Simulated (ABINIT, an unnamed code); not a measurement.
# BaSnF6 (R-3): Bethe-Salpeter spectra with ABINIT, part 3 of 3

Wanted: excitons and ε₂ of BaSnF6 (R-3), with cost.

ABINIT 10.8.3 and the unnamed code; PBEsol and many-body steps on it, plane waves. Known limits of the many-body steps: not at the basis limit; exchange with frozen shells missing; no spin-orbit coupling; coarse k mesh; bindings not settled in the k mesh.

So far. Step 12 (Empty states on the mesh, 4×4×4 mesh, 53 bands): On this mesh the gap is 5.413 eV.

**14. Window without empty bands**

Level of this step: Bethe-Salpeter equation on PBEsol with a scissors shift, plane waves, norm-conserving pseudopotentials (ABINIT).

The input, run.abi:

```
acell 3*1.0 Angstrom
rprim 
  3.701286472037 2.136938740979 2.468737320700
  -3.701286472037 2.136938740979 2.468737320700
  0.000000000000 -4.273877481957 2.468737320700
ntypat 3
znucl 56 50 9
natom 8
typat 1 2 3 3 3 3 3 3
xred 
  0.000000000000 0.000000000000 0.000000000000
  0.500000000000 0.500000000000 0.500000000000
  0.270237980000 0.163880790000 0.569378450000
  0.569378450000 0.270237980000 0.163880790000
  0.836119210000 0.430621550000 0.729762020000
  0.430621550000 0.729762020000 0.836119210000
  0.729762020000 0.836119210000 0.430621550000
  0.163880790000 0.569378450000 0.270237980000
pp_dirpath "pseudos"
pseudos "Ba.upf, Sn.upf, F.upf"
ecut 36
ngkpt 2 2 2
nshiftk 1
shiftk 0 0 0
kptopt 1
chksymbreak 0
istwfk *1
occopt 1
irdwfk 1
optdriver 99
bs_calctype 1
mbpt_sciss 3.740 eV
bs_loband 20
nband 33
bs_exchange_term 1
bs_coulomb_term 11
bs_coupling 0
bs_algorithm 1
bs_freq_mesh 0 12 0.1 eV
zcut 0.15 eV
ecuteps 3.6
ecutwfn 18
inclvkb 2
irdscr 1
indata_prefix "in"
outdata_prefix "out"
tmpdata_prefix "tmp"
```

On the command line:

```
$ OMP_NUM_THREADS=1 mpirun -n 4 abinit run.abi > log
```

Numbers of over 12 decimals in the logs are rounded to 6 here.

The program printed:

```text
.Version 10.8.3 of ABINIT. v10.8.2 released Aug 2026.

 Symmetries : space group R-3 (#148); Bravais hR (rhombohedral)
================================================================================
 Values of the parameters that define the memory need of the present run
     intxc =       0    ionmov =       0      iscf =       7    lmnmax =       6
     lnmax =       6     mgfft =      36  mpssoang =       3    mqgrid =    3001
     natom =       8  nloc_mem =       1    nspden =       1   nspinor =       1
    nsppol =       1      nsym =       6    n1xccc =    2501    ntypat =       3
    occopt =       1   xclevel =       2
-    mband =          33        mffmem =           1         mkmem =           1
       mpw =        2918          nfft =       46656          nkpt =           4
================================================================================
  Rough estimation (10% accuracy) of disk space for files :
================================================================================

--------------------------------------------------------------------------------
------------- Echo of variables that govern the present computation ------------
--------------------------------------------------------------------------------
 -outvars: echo values of preprocessed input variables --------
            acell      1.8897261259E+00  1.8897261259E+00  1.8897261259E+00 Bohr

     bs_algorithm           1
     bs_freq_mesh      0.00000000E+00  4.40991866E-01  3.67493222E-03 Hartree
        bs_loband          20
      chksymbreak           0
             ecut      1.80000000E+01 Hartree
          ecuteps      3.60000000E+00 Hartree
          ecutwfn      1.80000000E+01 Hartree
-          fftalg         312
           irdscr           1
[...]
- 50.00000  14.00000  180301                  znucl, zion, pspdat
12 -116133 2 -1 1628                          pspcod,pspxc,lmax,lloc,mmax
     nproj     2     2     2
  pspatm : epsatm=   32.44585810
         --- l  ekb(1:nproj) -->
[...]
pspatm: atomic psp has been read  and splines computed

- F Generated using ONCVPSP code by D. R. Hamann
-  9.00000   7.00000  180301                  znucl, zion, pspdat
12 -116133 2 -1 832                           pspcod,pspxc,lmax,lloc,mmax
     nproj     2     2     1
  pspatm : epsatm=    4.89824381
         --- l  ekb(1:nproj) -->
             0    6.506434    1.065875
             1   -3.978753   -1.295852
             2   -2.394754
 pspatm: atomic psp has been read  and splines computed

   5.82182715E+03                                ecore*ucvol(ha*bohr**3)
--------------------------------------------------------------------------------

 ==== K-mesh for the wavefunctions ====
 Number of points in the irreducible wedge :     4
 Reduced coordinates and weights :

     1)     0.00000000E+00  0.00000000E+00  0.00000000E+00       0.12500
     2)     5.00000000E-01  0.00000000E+00  0.00000000E+00       0.37500
     3)     5.00000000E-01  5.00000000E-01  0.00000000E+00       0.37500
[...]
Together with  6 symmetry operations and time-reversal symmetry
 yields     8 points in the full Brillouin Zone.

 ==== Q-mesh for the screening function ====
 Number of points in the irreducible wedge :     4
 Reduced coordinates and weights :

[...]
3)     5.00000000E-01  5.00000000E-01  0.00000000E+00       0.37500
     4)     5.00000000E-01  5.00000000E-01  5.00000000E-01       0.12500

 Together with  6 symmetry operations and time-reversal symmetry
 yields     8 points in the full Brillouin Zone.

--- !ERROR
message: |
    BSp%nbnds cannot be smaller than homo
    while BSp%nbnds = 33 and Dtset%nelect =    66.00

--- !ERROR
message: |
    BSp%nbnds cannot be smaller than homo
    while BSp%nbnds = 33 and Dtset%nelect =    66.00

--- from the log ---
BSp%nbnds cannot be smaller than homo
    while BSp%nbnds = 33 and Dtset%nelect =    66.00
```

The run stopped with an error.

The program's words: BSp%nbnds cannot be smaller than homo while BSp%nbnds = 33 and Dtset%nelect =    66.00

The fault put into this input: window without empty bands.

**15. The runs together**

```csv
run,mesh,transitions,broadening (eV),direct gap (eV),lowest state (eV),binding (eV),mesh cell's term (eV),tallest peak (eV),height
excitons,2×2×2,720,0.15,9.048,6.878,2.170,1.736,11.10,4.91
triplet (no exchange term),2×2×2,272,0.15,9.048,6.852,2.196,1.736,-,-
beyond Tamm-Dancoff,2×2×2,272,0.15,9.048,6.910,2.138,1.736,11.10,2.33
model screening,2×2×2,720,0.15,9.048,-,-,1.690,11.20,4.38
"denser, shifted k mesh (4×4×4)",4×4×4,6912,0.15,9.164,-,-,0.845,11.40,4.65
"denser, shifted k mesh (4×4×4)",4×4×4,6912,0.15,9.164,-,-,0.845,11.40,4.65
```

**16. What came out**

```
excitons                       : lowest state 6.878 eV (not settled in the k mesh)
triplet (no exchange term)     : lowest state 6.852 eV (not settled in the k mesh)
beyond Tamm-Dancoff            : lowest state 6.910 eV (not settled in the k mesh)
model screening                : tallest peak 11.2 eV
denser, shifted k mesh (4×4×4) : tallest peak 11.4 eV
denser, shifted k mesh (4×4×4) : tallest peak 11.4 eV
```

In words: On the 2×2×2 mesh the lowest exciton lies at 6.878 eV, 2.170 eV below the direct gap; one cell of the mesh carries a screened Coulomb term of 1.74 eV by a cubic estimate, rough for this lattice, so this binding is not shown settled. That state is dark or weak; the first strong one lies at 7.197 eV. Bindings below are those of the lowest state. Triplet (no exchange term), against «excitons (2×2×2)»: the lowest state moves by −0.026 eV (keys changed: bs_loband, nband, bs_exchange_term and bs_freq_mesh). Triplets are dark. Beyond Tamm-Dancoff, against «excitons (2×2×2)»: the lowest state moves by +0.032 eV (keys changed: bs_loband, nband, bs_coupling and bs_freq_mesh). Model screening, against «excitons (2×2×2)»: the tallest peak goes from 11.10 eV to 11.20 eV (keys changed: bs_coulomb_term, bs_algorithm, irdscr, mdf_epsinf, irdden, bs_haydock_niter and bs_haydock_tol). Denser, shifted k mesh (4×4×4), against «model screening (2×2×2)»: the tallest peak goes from 11.20 eV to 11.40 eV (keys changed: ngkpt, shiftk, kptopt, nband, ecuteps and the band window). Denser, shifted k mesh (4×4×4), against «denser, shifted k mesh (4×4×4)»: the tallest peak stays. For «beyond Tamm-Dancoff» the program prints the energy to 0.01 eV alone, so further digits and smaller shifts mean nothing. A rigid shift treats all transitions alike. In the G0W0 table the openings from the upper filled bands to the empty bands at the same k run from +3.62 to +4.13 eV (median +3.88), where the shift is +3.74 eV, so peaks stand off by such differences. Lines within a few meV of each other can be one level split by numerical noise, or distinct levels. Screening is static and electronic alone, and only transitions inside the band window count. The 2×2×2 mesh is coarse for this cell, which bears on the long-range parts of exchange and screening. The norm-conserving file of at least one element keeps a d shell over frozen s and p shells of the same row. Exchange with those shells is missing from the self-energy, an error of 0.3 to 0.9 eV in cases checked, whose sign depends on which edge lies on those atoms. The many-body steps are scalar-relativistic: spin-orbit coupling is not in them.

[Paths, hosts, dates, memory and timing lines, banners, echoed tables and standing remarks are left out of the program output.]

[Logs are printed without paths, hosts, clocks, repeated set-up lines and the standing remarks that a program may print on its own settings, such as how far it seeks lower states.]

[Runs of the session that timed out or met a known fault of the program may be left out.]

[Hosts, paths, dates, database ids (printed as entryN), source tags and the programs' standing remarks are cut or masked in the printed files.]

[G0W0 gaps are taken among the corrected bands and points alone; a level outside them can change the order at an edge.]

[Where the unnamed code stands beside ABINIT at settings called matched, ABINIT's density can come from a denser mesh and the files from another edition; pairs whose starting gaps differed by over 0.03 eV were left out, so agreement reads better than it is.]
